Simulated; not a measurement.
System: TaC (Fm-3m), space group Fm-3m.

```xyz
2
Lattice="0.0000 2.2198 2.2198 2.2198 0.0000 2.2198 2.2198 2.2198 0.0000" Properties=species:S:1:pos:R:3 pbc="T T T"
Ta    0.0000    0.0000    0.0000
C     2.2198    2.2198    2.2198
```

Level of theory: DFT PBEsol, scalar-relativistic, plane waves, PAW; PAW set soft_1. Settings: cutoff 420 eV, 16×16×16 k-mesh, 4×4×4 q-mesh, Methfessel-Paxton occupations, smearing width 0.2 eV, PAW set soft 1. With no gap, or one that is small against the smearing, the frequencies hang on the k mesh and the smearing, most of all near Kohn anomalies. The phonon runs are without spin polarisation, although the cell has an odd electron count. Spin-orbit coupling is left out, which can matter for the heavy elements here. The PAW files were made for PBE and serve the other functionals too.

Interpolated from a 4×4×4 q mesh.

The database entry behind the starting cell differs from later determinations by our own check (0.1 to 0.3 % short, probably kX units), so it need not match the best structure at ambient conditions.

Predict the phonon branches.

With 2 atoms in the cell there are 6 branches, three of them acoustic and zero at Γ. The masses differ by a factor of 15.1 (Ta against C): the 3 top branches, three for each C, split off, and on this path no mode lies between 178 and 565 cm⁻¹. The highest branch reaches 697 cm⁻¹ on this path, at L. No branch goes imaginary on this path.

Phonon branches along the path, in cm⁻¹:

```tsv
point	branch 1	branch 2	branch 3	branch 4	branch 5	branch 6
Γ	0	0	0	565	565	565
halfway	118	118	155	578	578	668
X	154	154	178	601	601	636
halfway	152	163	175	609	611	626
U	142	169	169	606	625	636
jump to K	142	169	169	606	625	636
halfway	107	130	158	579	618	668
Γ	0	0	0	565	565	565
halfway	108	108	168	601	601	650
L	99	99	153	637	637	697
halfway	123	139	168	620	626	664
W	141	167	167	606	606	641
halfway	152	165	173	607	620	622
X	154	154	178	601	601	636
```

The phonon branches as a text plot (rows in cm⁻¹):

```
    682 |       *            ****             ********
    653 |    *** ****      **    *          **        ******
    624 |   *        ************ **       * ************   *****
    595 |  *    ********  ****** ****    ****            ********
    566 |*******                ***********
    537 |
    508 |
    479 |
    450 |
    421 |
    392 |
    363 |
    334 |
    305 |
    276 |
    247 |
    218 |
    189 |           ****                                      ***
    160 |    *********************         **********************
    131 |   *  **        ***   ** **      *         ********
    102 |  * **             *********    * **********
     73 |   *                       *     *
     44 | **                         *  **
     15 |*                            **
         Γ           X  U|K            Γ         L        W     X
```

The run (DFPT phonons, PBEsol, TaC, 2 atoms, k-mesh 16×16×16, cutoff 420 eV, q-mesh 4×4×4) took 4.1 min on 4 threads of Intel Xeon Platinum 8375C at 2.90GHz (Ice Lake), shared host.

[Logs are printed without paths, hosts, clocks, repeated set-up lines and the standing remarks that a program may print on its own settings, such as how far it seeks lower states.]

[Hosts, paths, dates, database ids (printed as entryN), source tags and the programs' standing remarks are cut or masked in the printed files.]
